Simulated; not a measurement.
# Dielectric function and optical constants of RbScS2

What colour and refractive index does RbScS2 have at this level of theory?

Method: DFT, PBE, plane-wave PAW, default files, scalar-relativistic, independent-particle optical response without local fields.

### Step 1. Set-up

It takes space group R-3m (No. 166, trigonal). The conventional cell has a = 3.830 Å, b = 3.830 Å, c = 22.656 Å, α = 90.00°, β = 90.00°, γ = 120.00°. Nearest to Rb lie 6 S at 3.25 Å. Sc has 6 S at 2.61 Å nearest. Nearest to S lie 3 Sc at 2.61 Å and 3 Rb at 3.25 Å. Farther neighbours and most contacts between anions are not listed.

### Step 2. Ground state and bands

First the ground state: is it a metal or has it a gap?

This step: DFT, PBE, plane-wave PAW, default files, scalar-relativistic, ground state.

input.yaml

```yaml
crystal:
  lattice:
    - [1.91495, 1.105596898, 7.552]
    - [-1.91495, 1.105596898, 7.552]
    - [0.0, -2.211193796, 7.552]
  atoms:
    - { symbol: Rb, position: [0.0, 0.0, 0.0] }
    - { symbol: Sc, position: [0.5, 0.5, 0.5] }
    - { symbol: S, position: [0.77189, 0.77189, 0.77189] }
    - { symbol: S, position: [0.22811, 0.22811, 0.22811] }
kpoints:
  mp_grid: { grid: [7, 7, 7] }
  band_path:
    path:
      - [[0.0, 0.0, 0.0], [0.5, 0.0, 0.0], [0.5, 0.1809549, -0.1809549]]
      - [[0.8190451, 0.5, 0.1809549], [0.5, 0.5, 0.5], [0.0, 0.0, 0.0], [0.34047745, 0.0, -0.34047745]]
      - [[0.65952255, 0.34047745, 0.0], [0.5, 0.5, 0.0], [0.65952255, 0.65952255, 0.1809549], [0.5, 0.5, 0.5]]
      - [[0.5, 0.0, 0.0], [0.8190451, 0.34047745, 0.34047745]]
    npoints: 5
scf:
  occupations: { method: fermi_dirac, width: 0.05 }
  n_extra_bands: 8
hamiltonian:
  xc: pbe
  pseudopotentials: { kind: paw }
output:
  forces: true
  stress: true
  populations: true
  write_bands: true
```

Run with:

```sh
$ dft run input.yaml --threads 4 --pin off --max-ram 8192MiB --backend cpu --events-out ev --progress --plain --runs-dir out
```

Numbers of over 12 decimals in the logs are rounded to 6 here.

What it wrote:

```text
basis.fft_grid_basis auto: the FFT boxes are laid along the combinations [[1, 0, -1], [0, 1, -1], [0, 0, 1]] of the cell's own vectors, 3.830, 3.830 and 7.869 Å long. The dense box has 27×27×54 points. Along the cell's own vectors, as sized, it would have 54×54×54, 4.00 times as many. Of the 12 symmetry operations that the crystal satisfies within crystal.symmetry.tolerance (time reversal apart; of a slab, those that [...]
scf.n_extra_bands = 8 over 16 filled bands (N_el = 32.0): the run solves 24 bands
Engine: dft, x86_64-unknown-linux-gnu
Pseudopotentials: kind: paw
Pseudopotential: Rb, paw, valence charge 9, recommended cutoff 420 eV (normal), Rb.paw
Pseudopotential: Sc, paw, valence charge 11, recommended cutoff 420 eV (normal), Sc.paw
Pseudopotential: S, paw, valence charge 6, recommended cutoff 420 eV (normal), S.paw
Functional definition: PBE
  parameter kappa = 0.804
  parameter beta = 0.066725
  exchange = pbe_x(kappa = kappa, mu = beta*pi^2/3)
  correlation = pbe_c(beta = beta)
Crystal: 4 atoms, lattice volume = 95.933 Å³
Basis set: ecut = 420 eV, 1885 PW (Γ), FFT grids on a1−a3, a2−a3, a3, exchange–correlation on 54×54×108 points (8 copies of the dense FFT grid, shifted against one another)
Bands: 24, of which v1, the nominal top of the filled ones, is band 16 counted from 1 (15 counted from 0)
Symmetry: 12 space group operations
Space group: R-3m (ITA 166), of the structure as read, at distance tolerance 4.6e-5 Å
k-points: 44 of 343
Non-local potential: Rb, projectors of the file, l = 0: 3, l = 1: 2, l = 2: 2
Non-local potential: Sc, projectors of the file, l = 0: 3, l = 1: 2, l = 2: 3, l = 3: 1
Non-local potential: S, projectors of the file, l = 0: 2, l = 1: 2, l = 2: 2
PAW form: soft (Blöchl's): semilocal exchange-correlation on the pseudo side does not see the compensation charge
PAW one-centre angular grid: Rb, 110 points (default); XC on 64 Gauss nodes
PAW one-centre angular grid: Sc, 590 points (default); XC on 64 Gauss nodes
PAW one-centre angular grid: S, 110 points (default); XC on 64 Gauss nodes
Initial density: superposition of atomic densities (neutral atoms: chi_scale 0, normalization atom), corrected by the library's trained network
Initial wavefunctions: pseudopotential atomic-orbital guess
Functional: x = pbe(κ = 0.804, μ = 0.219515), c = pbe(β = 0.066725)
SCF iter   1: F=—  HF=-7214.183843 eV  |F-HF|=—  |Δ(HF+E_count)|=         —  Δρ=7.74e-4  dr2=1.06e-3  ethr=1.77e-3  ⟨swp⟩=6.4  Hψ=5640  notcnv=0  defer=7
preconditioner: auto → Resta (q_TF=auto, 2.272 Å⁻¹)  ε∞=4.0  [insulator: Δε(μ)=1.758 eV  Ē_g=10.271 eV  σ=0.050 eV  W_gap=1.00  n_scr=22 (ndim 8)  ℏωp=17.8 eV  f_vac=0.015  D(μ)=0.00/eV (n_scr^D=0)  ε∞_Penn≈4.0]
SCF iter   2: F=—  HF=-7214.183587 eV  |F-HF|=—  |Δ(HF+E_count)|=   2.56e-4  Δρ=3.24e-4  dr2=1.28e-4  ethr=3.30e-6  ⟨swp⟩=2.0  Hψ=1922  notcnv=0  defer=7
SCF iter   3: F=—  HF=-7214.183623 eV  |F-HF|=—  |Δ(HF+E_count)|=   3.57e-5  Δρ=1.78e-4  dr2=2.53e-5  ethr=4.00e-7  ⟨swp⟩=2.4  Hψ=1538  notcnv=0  defer=7
SCF iter   4: F=—  HF=-7214.183721 eV  |F-HF|=—  |Δ(HF+E_count)|=   9.78e-5  Δρ=2.64e-5  dr2=1.22e-6  ethr=7.91e-8  ⟨swp⟩=2.0  Hψ=1469  notcnv=0  defer=7
SCF iter   5: F=—  HF=-7214.183721 eV  |F-HF|=—  |Δ(HF+E_count)|=   2.53e-7  Δρ=1.01e-5  dr2=1.39e-7  ethr=3.82e-9  ⟨swp⟩=2.0  Hψ=1249  notcnv=0  defer=7
SCF iter   6: F=-7214.183721 eV  HF=-7214.183721 eV  |F-HF|=1.32e-8  |Δ(HF+E_count)|=   1.20e-7  Δρ=2.42e-6  dr2=8.38e-9  ethr=3.13e-10  ⟨swp⟩=7.9  Hψ=4316  notcnv=0
SCF 1 converged in 6 iterations: F = -7214.183721 eV  dr2 = 8.38e-9
  greatest PAW one-centre occupation: 0.998 electrons in one spin orbital (limit 2), on the Sc atom at site 1 (counted from 0), in its partial waves of l = 0
NSCF: frozen V_eff on 49 k-points
SCF converged after 6 iterations
Free energy (F): -7214.183721 eV
Harris-Foulkes:  -7214.183721 eV  (|F-HF|=1.32e-8)
Internal energy: -7214.183721 eV  (E = F + TS)
E sigma→0 (E₀):  -7214.183721 eV
Fermi energy:    7.338664 eV
--- Per-component energies (eV) ---
  E_band       = -238.257561
  E_kinetic    = 670.997604
  E_local      = -1777.158156  (includes V_loc(G=0)·N_el)
  E_nonlocal   = 309.597360
  E_hartree    = 582.613570
  E_xc         = -432.845342
  E_vxc        = -445.826872  (∫ρ·V_xc dr)
  E_paw        = -4772.976306  (= ΣΔE_a)
  E_vpaw       = -161.095624  (= ΣTr[D̂ρ^β])
  E_aug_tail   = 0.000012  (compensation charges beyond the density's cutoff)
  E_ewald      = -1794.412462
  E_smearing   = -0.000000  (= −TS)
  E_closure    = -0.000000  (closes the sum)
  Σ components = -7214.183721   (vs F -7214.183721, Δ=0.00e0)
--- Forces (eV/Å), atoms counted from 1 ---
  atom   1  Rb    -0.00000000     0.00000000     0.00000000
  atom   2  Sc    -0.00000000     0.00000000     0.00000000
  atom   3  S      0.00000000     0.00000000    -0.02257971
  atom   4  S      0.00000000    -0.00000000     0.02257971
  max |Σ_I F_I| component: 3.47e-18 eV/Å
--- Stress (GPa, compression-positive) ---
        1.485088       0.000000       0.000000
        0.000000       1.485088       0.000000
        0.000000       0.000000       1.238486
  P = ⅓ Tr σ = 1.4029 GPa (14.029 kbar)
--- Band table (eV; the first three rows and the last of 44) ---
  k-point 0: bands = [... 12 lower, 4.7174, 6.1170, 6.4619, 6.4619, 8.9445, 8.9445, 9.0390, 10.0626, ... 4 higher]
  k-point 1: bands = [... 12 lower, 4.7667, 5.5566, 6.1254, 6.1597, 8.9041, 9.2695, 9.3601, 10.3851, ... 4 higher]
  k-point 2: bands = [... 12 lower, 4.4847, 4.8721, 5.6675, 5.8343, 8.6893, 9.6912, 9.8487, 10.3868, ... 4 higher]
  k-point 43: bands = [... 12 lower, 4.7857, 5.6547, 5.7685, 6.1216, 8.8539, 9.2673, 9.6612, 10.2766, ... 4 higher]
--- Löwdin populations: 4 sites ---
  site symbol       q [e]
     0     Rb      8.2501
     1     Sc     10.1226
     2      S      6.7340
     3      S      6.7340
  spilling = 0.004978 (of n_electrons = 32.000000)
```

It took 4.5 s on 4 threads of Intel Xeon at 2.50GHz (Skylake/Cascade Lake), shared host; peak memory 0.48 GiB; 15 s of CPU time.

Read-outs, printed or worked out from the files:

- free energy: -7214.1837 eV
- Fermi energy: 7.339 eV
- gap by band count: 1.775 eV
- electrons: 32
- symmetry operations: 12
- pressure: 1.403 GPa
- volume: 95.93 Å³
- gap on the path: 1.734 eV
- least direct gap on the path: 2.483 eV

There is a gap, 1.73 eV on the path, so no carriers' term is needed. The cell is left with a pressure of 1.4 GPa and forces up to 0.02 eV/Å, as it stands unrelaxed at this level.

Electronic bands along the path, in eV, zero at the Fermi level; v1 is the highest filled band, c1 the lowest empty one:

```csv
point,v4,v3,v2,v1,c1,c2,c3,c4
Γ,-2.62,-1.22,-0.88,-0.88,1.61,1.61,1.70,2.72
0.40 of the way,-2.53,-2.32,-1.38,-1.28,1.49,2.13,2.25,3.02
L,-2.37,-2.37,-2.33,-2.02,1.18,2.55,2.60,3.18
0.40 of the way,-2.61,-2.58,-2.23,-2.20,1.53,2.49,2.51,3.43
B1,-3.46,-2.54,-2.31,-2.28,1.84,2.41,2.46,3.57
jump to B,-3.46,-2.54,-2.31,-2.28,1.84,2.41,2.46,3.57
0.60 of the way,-2.54,-2.21,-1.60,-1.40,1.74,1.75,2.53,2.92
Z,-2.59,-2.12,-0.97,-0.97,1.62,1.62,2.09,2.93
0.60 of the way,-2.61,-1.52,-0.91,-0.91,1.61,1.61,1.87,2.81
Γ,-2.62,-1.22,-0.88,-0.88,1.61,1.61,1.70,2.72
0.40 of the way,-2.66,-2.48,-1.70,-1.35,1.79,1.92,2.44,3.16
X,-3.46,-2.55,-2.34,-2.26,1.85,2.42,2.46,3.52
jump to Q,-3.46,-2.55,-2.34,-2.26,1.85,2.42,2.46,3.52
0.40 of the way,-3.02,-2.50,-2.34,-2.13,1.50,2.45,2.51,3.60
F,-2.70,-2.46,-1.91,-1.89,0.86,2.54,2.60,3.65
0.40 of the way,-2.69,-2.46,-1.91,-1.90,0.87,2.54,2.60,3.63
P1,-2.63,-2.45,-1.94,-1.92,0.92,2.53,2.60,3.55
0.40 of the way,-2.57,-2.49,-1.64,-1.45,1.16,2.36,2.50,3.11
Z,-2.59,-2.12,-0.97,-0.97,1.62,1.62,2.09,2.93
jump to L,-2.37,-2.37,-2.33,-2.02,1.18,2.55,2.60,3.18
0.40 of the way,-2.47,-2.39,-2.19,-1.99,1.12,2.54,2.60,3.27
P,-2.63,-2.45,-1.94,-1.92,0.92,2.53,2.60,3.55
```

### Step 3. Spectrum

The spectrum is a sum over vertical transitions between filled and empty bands at the fixed density, so many empty bands are needed.

This step: DFT, PBE, plane-wave PAW, default files, scalar-relativistic, independent-particle optical response without local fields.

input.yaml, the sections that differ from step 2:

```yaml
kpoints:
  mp_grid: { grid: [7, 7, 7] }
scf:
  occupations: { method: fixed }
output:
  optics:
    e_range: [0, 14]
    de: 0.05
    sigma: 0.1
    nscf_kmesh: { grid: [8, 8, 8] }
    bands: { spectra_wanted_up_to: 14 }
# crystal, hamiltonian: as in step 2
```

What it wrote:

```text
[...]
Crystal: 4 atoms, lattice volume = 95.933 Å³
Basis set: ecut = 420 eV, 1885 PW (Γ), FFT grids on a1−a3, a2−a3, a3
Bands: 20, of which v1, the nominal top of the filled ones, is band 16 counted from 1 (15 counted from 0)
[... 1 set-up line as in the run before ...]
[...]
k-points: 44 of 343
[...]
SCF iter   1: F=—  HF=-7214.184009 eV  |F-HF|=—  |Δ(HF+E_count)|=         —  Δρ=7.65e-4  dr2=9.20e-4  ethr=1.77e-3  ⟨swp⟩=4.9  Hψ=4011  notcnv=0  defer=61
[...]
SCF iter   8: F=-7214.183773 eV  HF=-7214.183773 eV  |F-HF|=3.64e-12  |Δ(HF+E_count)|=  1.84e-10  Δρ=7.50e-8  dr2=5.35e-12  ethr=1.00e-12  ⟨swp⟩=4.3  Hψ=4141  notcnv=0
SCF 1 converged in 8 iterations: F = -7214.183773 eV  dr2 = 5.35e-12
[...]
NSCF: frozen V_eff on 65 k-points
[...]
output.optics: what the bands over the 47 summed would add to eps1, eps2 and the energy-loss function is held between a lower and an upper bound (7 Lanczos steps). eps1, eps2 and their loss function (loss_summed_bands) are given on every row as the summed bands alone make them. Along an axis, on a row where the two bounds hold the loss function to about 1 % of the greater of itself and 0.5 % of |1/eps|, its cell (loss_completed) is given, with the completed eps1 and eps2 that it is formed of (a cell that is left empty reads nan in the table and null in the record). The two bounds hold it so along every axis on all 281 rows up to 14.000 eV. [rest of the remark cut]
SCF converged after 8 iterations
Free energy (F): -7214.183773 eV
[...]
Internal energy: -7214.183773 eV  (E = F + TS)
E sigma→0 (E₀):  -7214.183773 eV
Fermi energy:    6.461890 eV
[...]
--- Band table (eV; the first three rows and the last of 44) ---
  k-point 0: bands = [... 12 lower, 4.7173, 6.1170, 6.4619, 6.4619, 8.9445, 8.9445, 9.0390, 10.0625]
  k-point 1: bands = [... 12 lower, 4.7666, 5.5566, 6.1254, 6.1597, 8.9041, 9.2695, 9.3600, 10.3850]
  k-point 2: bands = [... 12 lower, 4.4846, 4.8720, 5.6675, 5.8343, 8.6893, 9.6912, 9.8487, 10.3867]
  k-point 43: bands = [... 12 lower, 4.7857, 5.6546, 5.7685, 6.1216, 8.8538, 9.2672, 9.6611, 10.2765]
```

Run time: 73 s. Hardware: 4 threads; peak memory 1.3 GiB.

This step gave:

* electronic dielectric constant ε∞, mean over x, y and z (by symmetry where fewer were run): 6.374
* absorption onset, first axis (α over 10⁴ cm⁻¹, or the direct gap if that lies higher): 2.483 eV
* main peak of Im epsilon, first axis: 2.900 eV
* photocurrent from vertical transitions in a film 500 nm thick on a perfect mirror (two passes), AM1.5G, no front reflection, all carriers collected: 6.409 mA/cm²
* least direct gap on the mesh: 2.483 eV
* bands summed: 47
* spectra valid up to: 19.89 eV
* program's estimate of the k-sum error in Im epsilon: 0.09 %
* electrons in the f-sum: 25.00

Table of Im ε by photon energy; read off at these points:

```csv
photon energy (eV),E ∥ x or y,E ∥ z
2.250,4.5e-4,1.5e-5
2.500,1.48,0.277
2.750,8.82,3.33
2.900,11.6,4.15
3.000,11.1,4.41
3.250,7.47,4.03
3.500,3.95,3.45
3.750,3.52,3.78
4.000,3.90,3.39
4.250,6.06,3.76
4.500,8.36,5.77
4.550,8.55,6.51
4.750,8.46,9.70
5.000,6.77,6.83
5.250,6.51,5.56
5.500,6.71,5.73
5.750,6.00,5.66
6.000,6.73,4.43
6.050,6.78,4.34
6.250,4.53,4.20
6.500,2.34,4.56
6.750,2.21,4.28
7.000,2.08,4.90
7.250,3.68,5.64
7.500,5.38,7.23
7.650,4.91,7.25
7.750,4.36,6.99
8.000,2.61,6.05
8.250,2.66,4.71
8.500,2.89,3.87
8.750,3.06,2.74
9.000,3.25,3.56
9.100,3.38,3.30
9.250,3.05,2.63
9.500,2.90,2.81
9.750,3.15,2.94
10.000,2.64,2.61
10.250,2.28,2.50
10.500,2.17,2.47
10.750,2.23,2.04
11.000,2.22,2.42
11.250,2.32,2.47
11.500,2.13,2.11
11.750,1.95,1.95
12.000,2.05,1.92
12.250,2.05,1.89
12.500,1.87,1.67
12.750,1.91,1.48
13.000,1.80,1.36
13.250,1.42,1.16
13.500,1.19,1.22
13.750,1.23,1.08
14.000,1.60,0.823
```

The Re ε by photon energy:

```csv
photon energy (eV),E ∥ x or y,E ∥ z
0.0,6.67,5.78
0.5,6.75,5.83
1.0,7.01,5.99
1.5,7.56,6.31
2.0,8.75,6.94
2.5,13.8,9.04
3.0,6.47,7.68
3.5,3.42,6.29
4.0,6.79,6.43
4.5,5.86,8.66
5.0,1.96,2.61
5.5,1.65,3.46
6.0,0.582,2.13
6.5,-0.586,2.45
7.0,1.91,3.26
7.5,1.45,2.16
8.0,-0.210,-1.04
8.5,1.08,-1.38
9.0,0.881,-0.355
9.5,0.715,0.230
10.0,-0.177,-0.177
10.5,0.223,-0.296
11.0,0.403,0.376
11.5,0.0927,-0.437
12.0,0.396,-0.176
12.5,0.183,-0.534
13.0,-0.102,-0.389
13.5,0.176,-0.152
14.0,0.493,-0.0144
```

The loss function −Im 1/ε at q → 0 has structure finer than the step of the table below, so its rows give means over 0.5 eV, whole bins alone (the curve runs from 0 to 14 eV). Peaks (eV: height): E ∥ x or y 6.60: 0.450, 8.10: 0.419, 13.50: 0.824.

The loss function −Im 1/ε at q → 0 by energy loss; means over each step:

```csv
energy loss (eV),E ∥ x or y,E ∥ z
2.0,0,0
2.5,0.0110,0.00853
3.0,0.0700,0.0549
3.5,0.132,0.0676
4.0,0.0720,0.0641
4.5,0.0835,0.0572
5.0,0.130,0.122
5.5,0.140,0.138
6.0,0.169,0.182
6.5,0.351,0.165
7.0,0.276,0.144
7.5,0.182,0.130
8.0,0.340,0.165
8.5,0.308,0.249
9.0,0.297,0.311
9.5,0.325,0.353
10.0,0.380,0.373
10.5,0.445,0.420
11.0,0.429,0.417
11.5,0.471,0.462
12.0,0.477,0.513
12.5,0.520,0.563
13.0,0.573,0.707
13.5,0.776,0.844
```

Values under 1 per cm are given as 1. Absorption coefficient against photon energy:

```csv
photon energy (eV),E ∥ x or y (1/cm),E ∥ z (1/cm)
0.000,1,1
0.500,1,1
1.000,1,1
1.500,1,1
2.000,1,1
2.500,50369,11686
3.000,5.4e5,2.3e5
3.500,3.4e5,2.4e5
4.000,2.9e5,2.6e5
4.500,6.7e5,4.3e5
5.000,8.1e5,7.8e5
5.500,9.0e5,7.1e5
6.000,1.1e6,7.2e5
6.500,8.1e5,7.7e5
7.000,4.8e5,8.1e5
7.500,1.1e6,1.2e6
8.000,9.6e5,1.5e6
8.500,8.6e5,1.4e6
9.000,1.0e6,1.3e6
9.500,1.0e6,1.1e6
10.000,1.2e6,1.2e6
10.500,1.1e6,1.3e6
11.000,1.1e6,1.1e6
11.500,1.2e6,1.3e6
12.000,1.1e6,1.2e6
12.500,1.2e6,1.4e6
13.000,1.3e6,1.3e6
13.500,9.8e5,1.1e6
14.000,1.1e6,9.2e5
```

The refractive index n and extinction k by photon energy:

```csv
photon energy (eV),"n, E ∥ x or y","k, E ∥ x or y","n, E ∥ z","k, E ∥ z"
0.0,2.58,0,2.41,0
0.5,2.60,0,2.42,0
1.0,2.65,0,2.45,0
1.5,2.75,0,2.51,0
2.0,2.96,0,2.63,0
2.5,3.72,0.199,3.01,0.0461
3.0,3.10,1.78,2.88,0.768
3.5,2.08,0.949,2.60,0.665
4.0,2.70,0.721,2.62,0.647
4.5,2.83,1.47,3.09,0.935
5.0,2.12,1.59,2.23,1.53
5.5,2.07,1.62,2.25,1.27
6.0,1.92,1.76,1.88,1.18
6.5,0.956,1.23,1.95,1.17
7.0,1.54,0.675,2.14,1.15
7.5,1.87,1.44,2.20,1.64
8.0,1.10,1.19,1.60,1.89
8.5,1.44,1.00,1.17,1.66
9.0,1.46,1.11,1.27,1.40
9.5,1.36,1.07,1.24,1.14
10.0,1.11,1.19,1.10,1.18
10.5,1.10,0.989,1.05,1.18
11.0,1.15,0.962,1.19,1.02
11.5,1.05,1.01,0.926,1.14
12.0,1.11,0.920,0.936,1.03
12.5,1.02,0.922,0.780,1.07
13.0,0.922,0.976,0.717,0.950
13.5,0.830,0.716,0.733,0.830
14.0,1.04,0.768,0.636,0.647
```

From ε follow the optical constants at some laser and lamp lines:

```csv
wavelength (nm),n xy,k xy,R (%) xy,1/α xy,n z,k z,R (%) z,1/α z
1550,2.62,0.000,20.1,over 1 mm,2.43,0.000,17.4,over 1 mm
800,2.76,0.000,22.0,over 1 mm,2.52,0.000,18.7,over 1 mm
532,3.30,0.004,28.6,12 µm,2.80,0.000,22.5,150 µm
405,2.92,1.820,37.5,18 nm,2.80,0.787,25.7,41 nm
365,2.01,1.203,23.5,24 nm,2.59,0.705,22.6,41 nm
308,2.75,0.755,24.8,32 nm,2.64,0.642,22.6,38 nm
193,0.97,1.463,35.4,11 nm,2.00,1.173,22.9,13 nm
```

Rows near the edge hang on the gap, which this functional as a rule makes too small, and phonon-assisted absorption is left out.

Through 1 µm of it, D65 light comes out yellow (x = 0.470, y = 0.514; 52 % transmitted). A larger true gap would move the edge to shorter wavelengths and change the colour.

At 1064 nm the birefringence n(z) − n(x) is -0.209: the crystal is uniaxial negative at this level.

The f-sum over the summed bands holds 25.0 of the cell's 32 electrons outside the frozen cores, 12 of which lie in bands more than 12 eV below the Fermi level, whose transitions come at higher energies. Up to 14 eV the strength has a mean oscillator energy of 6.0 eV, well above the main peak, so higher transitions carry much of it.

### Step 4. Outcome

| Quantity | Value |
| --- | --- |
| gap on the path | 1.73 eV |
| least direct gap on the path | 2.48 eV |
| electronic dielectric constant ε∞, mean over x, y and z (by symmetry where fewer were run) (independent particles) | 6.37 |
| absorption onset, first axis (α over 10⁴ cm⁻¹, or the direct gap if that lies higher) | 2.48 eV |
| main peak of Im epsilon, first axis | 2.90 eV |
| photocurrent from vertical transitions in a film 500 nm thick on a perfect mirror (two passes), AM1.5G, no front reflection, all carriers collected | 6.41 mA/cm² |

At this level (PBE, independent particles) RbScS2 has a mean ε∞ = 6.37 and n = 2.62 at 1550 nm (E ∥ x); absorption sets in near 2.5 eV, and Im ε peaks at 2.9 eV (E ∥ x). The gap is indirect (1.73 eV), so absorption without phonons can begin only at the direct gap of 2.48 eV. Lines 0.1 eV wide carry a tail of absorption under the direct gap, past the threshold already at 2.41 eV. Absorption passes 10⁴ cm⁻¹ from the direct gap on, 2.48 eV, inside the visible range. Distinct maxima of Im ε, read by a parabola through the highest points, lie at 2.90 eV (12), 4.56 eV (8.6), 5.62 eV (7.0) and 6.03 eV (6.8) for E ∥ x or y. The f-sum over the summed bands holds 25.0 of the cell's 32 electrons outside the frozen cores, 12 of which lie in bands more than 12 eV below the Fermi level, whose transitions come at higher energies. Up to 14 eV the strength has a mean oscillator energy of 6.0 eV, well above the main peak, so higher transitions carry much of it. Through 1 µm of it, D65 light comes out yellow (x = 0.470, y = 0.514; 52 % transmitted). A larger true gap would move the edge to shorter wavelengths and change the colour. At 1064 nm the birefringence n(z) − n(x) is -0.209: the crystal is uniaxial negative at this level. Excitons and phonon-assisted transitions are missing, and so are local fields; PBE gaps are as a rule too small, which pulls the onset down and ε∞ up. In the base run ε includes the program's bounded estimate of what the bands above those summed add.

[Logs are printed without paths, hosts, clocks, repeated set-up lines and the standing remarks that a program may print on its own settings, such as how far it seeks lower states.]

[Hosts, paths, dates, database ids (printed as entryN), source tags and the programs' standing remarks are cut or masked in the printed files.]
